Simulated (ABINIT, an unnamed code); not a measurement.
An input for ABINIT 10.8.3 (NaTaO3 (P4/mbm)):

```
acell 3*1.0 Angstrom
rprim 
  5.550300000000 0.000000000000 0.000000000000
  0.000000000000 5.550300000000 0.000000000000
  0.000000000000 0.000000000000 3.933500000000
ntypat 3
znucl 11 73 8
natom 10
typat 1 1 2 2 3 3 3 3 3 3
xred 
  0.000000000000 0.500000000000 0.500000000000
  0.500000000000 0.000000000000 0.500000000000
  0.000000000000 0.000000000000 0.000000000000
  0.500000000000 0.500000000000 0.000000000000
  0.000000000000 0.000000000000 0.500000000000
  0.500000000000 0.500000000000 0.500000000000
  0.274100000000 0.774100000000 0.000000000000
  0.225900000000 0.274100000000 0.000000000000
  0.725900000000 0.225900000000 0.000000000000
  0.774100000000 0.725900000000 0.000000000000
pp_dirpath "pseudos"
pseudos "Na.upf, Ta.upf, O.upf"
ecut 38
ngkpt 2 2 4
nshiftk 1
shiftk 0 0 0
kptopt 1
chksymbreak 0
istwfk *1
occopt 1
irdwfk 1
optdriver 3
nband 187
ecuteps 5.2
inclvkb 2
awtr 1
symchi 1
gwcalctyp 2
nfreqre 16
freqremax 40 eV
nfreqim 8
spmeth 1
nomegasf 120
indata_prefix "in"
outdata_prefix "out"
tmpdata_prefix "tmp"
```

```sh
OMP_NUM_THREADS=1 mpirun -n 4 abinit run.abi > log
```

Question: Estimate wall time and host memory on 4 MPI ranks of Arm Neoverse V1, shared host.

It took 7.6 min; on shared hardware allow 3.8 min to 15 min. Peak host memory was 4.8 GiB.

[Paths, hosts, dates, memory and timing lines, banners, echoed tables and standing remarks are left out of the program output.]

[Logs are printed without paths, hosts, clocks, repeated set-up lines and the standing remarks that a program may print on its own settings, such as how far it seeks lower states.]

[Runs of the session that timed out or met a known fault of the program may be left out.]

[Hosts, paths, dates, database ids (printed as entryN), source tags and the programs' standing remarks are cut or masked in the printed files.]

[G0W0 gaps are taken among the corrected bands and points alone; a level outside them can change the order at an edge.]

[Where the unnamed code stands beside ABINIT at settings called matched, ABINIT's density can come from a denser mesh and the files from another edition; pairs whose starting gaps differed by over 0.03 eV were left out, so agreement reads better than it is.]
